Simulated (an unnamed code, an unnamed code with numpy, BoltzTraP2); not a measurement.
Records of electronic-structure calculations.

**Ca2AsI: polar coupling, polarons and model mobilities**

Symmetry: R-3m, No. 166, trigonal system. Conventional cell: a = 4.268 Å, b = 4.268 Å, c = 21.613 Å, α = 90.00°, β = 90.00°, γ = 120.00°. Ca has 3 As at 2.85 Å and 3 I at 3.29 Å nearest. Nearest to As lie 6 Ca at 2.85 Å. Nearest to I lie 6 Ca at 3.29 Å. Farther neighbours and most contacts between anions are not listed.

```xyz
4
Lattice="2.1338 1.2320 7.2044 -2.1338 1.2320 7.2044 0.0000 -2.4639 7.2044" Properties=species:S:1:pos:R:3 pbc="T T T"
Ca    0.0000    0.0000    5.0281
Ca    0.0000    0.0000   16.5850
As    0.0000    0.0000   10.8065
I     2.1338    1.2320    7.2044
```

```yaml
method: DFT LDA, scalar-relativistic, plane waves, PAW
program: the unnamed code and the unnamed code with numpy post-processing
settings_of_one_run: cutoff 420 eV, 9×9×9 k-mesh, fixed occupations
cost: 3 runs, 8.1 min in all on 2 threads of Intel Xeon Platinum 8375C at 2.90GHz (Ice Lake), shared host (the runs of this entry)
notes: The continuum model cannot tell whether a carrier traps itself on a few atoms, as holes do in many halides and oxides. Two models stand side by side: the polaron model dresses the carrier and counts polar modes alone, while the relaxation-time model keeps the bare mass and adds acoustic and impurity scattering, so their mobilities need not agree. Hellwarth’s formula also reads low where kT is well under the phonon energy, by about 3kT/2ħω. These are closed-form models on parabolic, isotropic bands, good for trends. They leave out intervalley, optical deformation and piezoelectric scattering, so where polar coupling is weak the mobilities can be several times too high, for holes up to ten times. Semilocal functionals usually give gaps that are too small, and light masses that are too light along with them. Spin–orbit coupling is left out, which can shift and split bands of the heavier elements.
electron_polaron: α = 0.996, binding 29.5 meV, Hellwarth mobility (polar modes) 81.1 cm²/Vs at 300 K
hole_polaron: α = 1.57, binding 46.9 meV, Hellwarth mobility (polar modes) 13.3 cm²/Vs at 300 K
hole_mobility_model_300_k_1e17_cm_minus3: 17.3 cm²/Vs
electron_hydrogenic_level: 33.4 meV, effective-mass donor or acceptor, conductivity mass and static constant
electron_bohr_radius: 17.2 Å
froehlich_estimate_of_the_gap_shift: -74.6 meV, zero-point, weak-coupling estimate
```

The relaxation-time mobilities include in-scattering, computed again from the inputs after a first pass without it. The electron couples weakly to the polar modes (α under 1), and a band picture holds.

[Launcher and loader lines and one remark on files are left out of these logs.]

[Logs are printed without paths, hosts, clocks, repeated set-up lines and the standing remarks that a program may print on its own settings, such as how far it seeks lower states.]

[Hosts, paths, dates, database ids (printed as entryN), source tags and the programs' standing remarks are cut or masked in the printed files.]
